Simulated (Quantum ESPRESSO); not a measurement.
# How volume moves the moments of Fe3Ge

How does volume change the magnetic state of Fe3Ge?

Program: Quantum ESPRESSO 7.5. Level of theory: PBE; plane waves with GBRV 1.5 PBE potentials, no spin-orbit coupling. Results are calculated unless marked as measured.

Most raw output is cut from this account.

## 1. Set-up

The structure is hexagonal, space group P6_3/mmc (No. 194). The conventional cell has a = 5.169 Å, b = 5.169 Å, c = 4.222 Å, α = 90.00°, β = 90.00°, γ = 120.00°. Nearest to Fe lie 8 Fe at 2.50 to 2.67 Å and 4 Ge at 2.58 to 2.61 Å. Ge has 12 Fe at 2.58 to 2.61 Å nearest. Farther neighbours are not listed.

As a file:

```cif
data_structure
_symmetry_space_group_name_H-M 'P6_3/mmc'
_symmetry_Int_Tables_number 194
_cell_length_a 5.1690
_cell_length_b 5.1690
_cell_length_c 4.2220
_cell_angle_alpha 90.000
_cell_angle_beta 90.000
_cell_angle_gamma 120.000
_cell_volume 97.69
loop_
_atom_site_label
_atom_site_type_symbol
_atom_site_symmetry_multiplicity
_atom_site_Wyckoff_symbol
_atom_site_fract_x
_atom_site_fract_y
_atom_site_fract_z
_atom_site_occupancy
Fe1 Fe 6 h 0.83900 0.67800 0.25000 1
Ge1 Ge 2 c 0.33333 0.66667 0.25000 1
```

The cell comes from the Crystallography Open Database.

## 2. Volume 0.92, ferro ++++++

All lengths scale alike; the factor is that of the volume. Atoms keep their fractional places. Seeded atoms are those given a starting moment.

pw.in reads:

```
&CONTROL
  calculation = 'scf'
  prefix = 'pwscf'
  outdir = './tmp'
  pseudo_dir = './pseudo'
  disk_io = 'nowf'
  tprnfor = .true.
  tstress = .true.
/
&SYSTEM
  ibrav = 0
  celldm(1) = 8
  nat = 8
  ntyp = 2
  ecutwfc = 40
  ecutrho = 280
  nbnd = 85
  occupations = 'smearing'
  smearing = 'fd'
  degauss = 0.00367493
  nspin = 2
  starting_magnetization(1) = 0.175
  starting_magnetization(2) = 0
/
&ELECTRONS
  conv_thr = 1.6d-08
  electron_maxstep = 150
  mixing_beta = 0.3
/
ATOMIC_SPECIES
Fe     55.8450 fe_pbe_v1.5.uspp.F.UPF
Ge     72.6300 ge_pbe_v1.4.uspp.F.UPF
CELL_PARAMETERS alat
   1.1875302684878    0.0000000000000    0.0000000000000
  -0.5937651342427    1.0284313802815    0.0000000000000
   0.0000000000000    0.0000000000000    0.9699657174609
ATOMIC_POSITIONS crystal
Fe      0.8390000000    0.6780000000    0.2500000000
Fe      0.1610000000    0.8390000000    0.7500000000
Fe      0.3220000000    0.1610000000    0.2500000000
Fe      0.1610000000    0.3220000000    0.7500000000
Fe      0.8390000000    0.1610000000    0.2500000000
Fe      0.6780000000    0.8390000000    0.7500000000
Ge      0.3333333333    0.6666666667    0.2500000000
Ge      0.6666666667    0.3333333333    0.7500000000
K_POINTS automatic
6 6 6 0 0 0
```

Run with:

```console
OMP_NUM_THREADS=1 mpirun -n 4 pw.x -nk 4 -in pw.in > pw.out
```

The job ended after 87 s (4 MPI ranks of Arm Neoverse V1, shared host; peak memory 0.7 GiB).

Spin moment in the atom's sphere by atom:

```csv
atom,spin moment in the atom's sphere (μB)
Fe1,2.09
Fe2,2.09
Fe3,2.09
Fe4,2.09
Fe5,2.09
Fe6,2.09
Ge7,-0.10
Ge8,-0.10
```

This step gave:

| Property | Result |
| --- | --- |
| smearing term TS | 0.03790 eV |
| pressure | 14.35 GPa |
| magnetization | 12.30 μB |
| absolute magnetization | 13.18 μB |
| final state | ferromagnetic |

## 3. Volume 0.92, antiferro +++---

pw.in reads:

```
&CONTROL
  calculation = 'scf'
  prefix = 'pwscf'
  outdir = './tmp'
  pseudo_dir = './pseudo'
  disk_io = 'nowf'
  tprnfor = .true.
  tstress = .true.
/
&SYSTEM
  ibrav = 0
  celldm(1) = 8
  nat = 8
  ntyp = 3
  ecutwfc = 40
  ecutrho = 280
  nbnd = 77
  occupations = 'smearing'
  smearing = 'fd'
  degauss = 0.00367493
  nspin = 2
  starting_magnetization(1) = 0.175
  starting_magnetization(2) = -0.175
  starting_magnetization(3) = 0
/
&ELECTRONS
  conv_thr = 1.6d-08
  electron_maxstep = 150
  mixing_beta = 0.3
/
ATOMIC_SPECIES
Fe1    55.8450 fe_pbe_v1.5.uspp.F.UPF
Fe2    55.8450 fe_pbe_v1.5.uspp.F.UPF
Ge     72.6300 ge_pbe_v1.4.uspp.F.UPF
CELL_PARAMETERS alat
   1.1875302684878    0.0000000000000    0.0000000000000
  -0.5937651342427    1.0284313802815    0.0000000000000
   0.0000000000000    0.0000000000000    0.9699657174609
ATOMIC_POSITIONS crystal
Fe1     0.8390000000    0.6780000000    0.2500000000
Fe1     0.1610000000    0.8390000000    0.7500000000
Fe1     0.3220000000    0.1610000000    0.2500000000
Fe2     0.1610000000    0.3220000000    0.7500000000
Fe2     0.8390000000    0.1610000000    0.2500000000
Fe2     0.6780000000    0.8390000000    0.7500000000
Ge      0.3333333333    0.6666666667    0.2500000000
Ge      0.6666666667    0.3333333333    0.7500000000
K_POINTS automatic
6 6 6 0 0 0
```

It took 4.3 min on 4 MPI ranks; peak memory 0.81 GiB.

Spin moment in the atom's sphere by atom:

```csv
atom,spin moment in the atom's sphere (μB)
Fe1,1.78
Fe2,1.65
Fe3,1.78
Fe4,-1.78
Fe5,-1.65
Fe6,-1.78
Ge7,0.00
Ge8,0.00
```

Numbers from this step:

```yaml
smearing_term_ts: 0.07286 eV
pressure: 10.64 GPa
magnetization: 0 μB
absolute_magnetization: 10.94 μB
final_state: antiferromagnetic
```

## 4. Volume 0.92, no spin polarisation

pw.in reads:

```
&CONTROL
  calculation = 'scf'
  prefix = 'pwscf'
  outdir = './tmp'
  pseudo_dir = './pseudo'
  disk_io = 'nowf'
  tprnfor = .true.
  tstress = .true.
/
&SYSTEM
  ibrav = 0
  celldm(1) = 8
  nat = 8
  ntyp = 2
  ecutwfc = 40
  ecutrho = 280
  nbnd = 77
  occupations = 'smearing'
  smearing = 'fd'
  degauss = 0.00367493
/
&ELECTRONS
  conv_thr = 1.6d-08
  electron_maxstep = 150
  mixing_beta = 0.3
/
ATOMIC_SPECIES
Fe     55.8450 fe_pbe_v1.5.uspp.F.UPF
Ge     72.6300 ge_pbe_v1.4.uspp.F.UPF
CELL_PARAMETERS alat
   1.1875302684878    0.0000000000000    0.0000000000000
  -0.5937651342427    1.0284313802815    0.0000000000000
   0.0000000000000    0.0000000000000    0.9699657174609
ATOMIC_POSITIONS crystal
Fe      0.8390000000    0.6780000000    0.2500000000
Fe      0.1610000000    0.8390000000    0.7500000000
Fe      0.3220000000    0.1610000000    0.2500000000
Fe      0.1610000000    0.3220000000    0.7500000000
Fe      0.8390000000    0.1610000000    0.2500000000
Fe      0.6780000000    0.8390000000    0.7500000000
Ge      0.3333333333    0.6666666667    0.2500000000
Ge      0.6666666667    0.3333333333    0.7500000000
K_POINTS automatic
6 6 6 0 0 0
```

Wall time 38 s (4 MPI ranks); peak memory 0.51 GiB; 2.5 min of CPU time.

Read from the output:

| Item | Value |
| --- | --- |
| smearing term TS | 0.1950 eV |
| pressure | -0.4366 GPa |
| final state | non-magnetic (no spin polarisation) |

## 5. Volume 1.08, ferro ++++++

Edit pw.in of step 4 so:

```diff
@@ -16,3 +16,3 @@
   ecutrho = 280
-  nbnd = 77
+  nbnd = 85
   occupations = 'smearing'
@@ -20,2 +20,5 @@
   degauss = 0.00367493
+  nspin = 2
+  starting_magnetization(1) = 0.175
+  starting_magnetization(2) = 0
 /
@@ -30,5 +33,5 @@
 CELL_PARAMETERS alat
-   1.1875302684878    0.0000000000000    0.0000000000000
-  -0.5937651342427    1.0284313802815    0.0000000000000
-   0.0000000000000    0.0000000000000    0.9699657174609
+   1.2527276524178    0.0000000000000    0.0000000000000
+  -0.6263638262089    1.0848939710274    0.0000000000000
+   0.0000000000000    0.0000000000000    1.0232184462196
 ATOMIC_POSITIONS crystal
```

Elapsed: 2.1 min, on 4 MPI ranks; peak memory 0.66 GiB; 8.5 min of CPU time.

This step gave:

```
smearing term TS       : 0.04945 eV
pressure               : -11.37 GPa
magnetization          : 14.17 μB
absolute magnetization : 15.38 μB
final state            : ferromagnetic
largest moment         : 2.436 μB
```

## 6. A faulty input

One input was spoiled on purpose, to see how the program answers.

Edit pw.in of step 5 so:

```diff
@@ -11,3 +11,2 @@
   ibrav = 0
-  celldm(1) = 8
   nat = 8
@@ -25,4 +24,4 @@
 &ELECTRONS
-  conv_thr = 1.6d-08
-  electron_maxstep = 150
+  conv_thr = 8d-19
+  electron_maxstep = 100
   mixing_beta = 0.3
@@ -32,6 +31,6 @@
 Ge     72.6300 ge_pbe_v1.4.uspp.F.UPF
-CELL_PARAMETERS alat
-   1.2527276524178    0.0000000000000    0.0000000000000
-  -0.6263638262089    1.0848939710274    0.0000000000000
-   0.0000000000000    0.0000000000000    1.0232184462196
+CELL_PARAMETERS angstrom
+   5.1690000000    0.0000000000    0.0000000000
+  -2.5845000000    4.4764853122    0.0000000000
+   0.0000000000    0.0000000000    4.2220000000
 ATOMIC_POSITIONS crystal
```

The job ended after 4 min (4 MPI ranks; peak memory 0.74 GiB).

Residual by cycle:

cycle, log10 residual and a bar from the least value:
```
        1        2.0 ##############################
        4       -0.7 #########################
        7       -3.0 #####################
       10       -5.9 ###############
       13       -7.7 ############
       16      -10.6 #######
       20      -12.6 ###
       23      -13.7 #
       26      -14.3 
       29      -13.8 #
       32      -13.8 #
       35      -13.7 #
```

The run was cut off at its time limit.

After 35 cycles the residual stands at 1.9e-14.

The fault put into the input: a threshold that can't be met.

## 7. The series

The runs not shown differ from these in the moved quantity alone.

States, by row:

```csv
volume,ferro ++++++,antiferro +++---,no spin polarisation
0.92,ferromagnetic,antiferromagnetic,non-magnetic
0.96,ferromagnetic,antiferromagnetic,non-magnetic
1,ferromagnetic,antiferromagnetic,non-magnetic
1.04,ferromagnetic,antiferromagnetic,non-magnetic
1.08,ferromagnetic,antiferromagnetic,non-magnetic
```

The largest site moment by volume:

```csv
volume (factor),ferro ++++++ (μB),antiferro +++--- (μB)
0.9200,2.09,1.78
0.9600,2.18,1.96
1.0000,2.26,2.12
1.0400,2.34,2.26
1.0800,2.44,2.37
```

Table of energy less that of the parallel start by volume; values in meV a seeded atom:

```csv
volume (factor),antiferro +++---,no spin polarisation
0.9200,139,289
0.9600,151,349
1.0000,158,408
1.0400,160,467
1.0800,161,527
```

Energy over the lowest against volume; values in meV an atom:

```csv
volume (factor),ferro ++++++,antiferro +++---,no spin polarisation
0.9200,34.7,139,251
0.9600,5.09,118,266
1.0000,0,118,306
1.0400,14.1,134,364
1.0800,42.6,164,437
```

## 8. Results

```json
{
 "moment, parallel start": "2.09 to 2.44 μB",
 "states met from these starts": "antiferromagnetic and ferromagnetic"
}
```

What this shows: The moment of the parallel start goes from 2.09 μB at 0.92 to 2.44 μB at 1.08. The net moment of the cell goes from 12.3 to 14.2 μB. The radius of the spheres follows the nearest distance, so part of the change of the site moments is the spheres'. The largest moment of the start antiferro +++--- lies between 1.78 and 2.37 μB. The start antiferro +++--- lies over the parallel one at every finished point, by 139 to 161 meV a seeded atom.

[Logs and program files are shortened in this print: banners, set-up blocks, solver, clock and traceback lines can be left out without a mark of their own.]

[Logs are printed without paths, hosts, clocks, repeated set-up lines and the standing remarks that a program may print on its own settings, such as how far it seeks lower states.]

[Hosts, paths, dates, database ids (printed as entryN), source tags and the programs' standing remarks are cut or masked in the printed files.]

[Where a cell is said to come from a database of computed structures, the database is the Materials Project.]
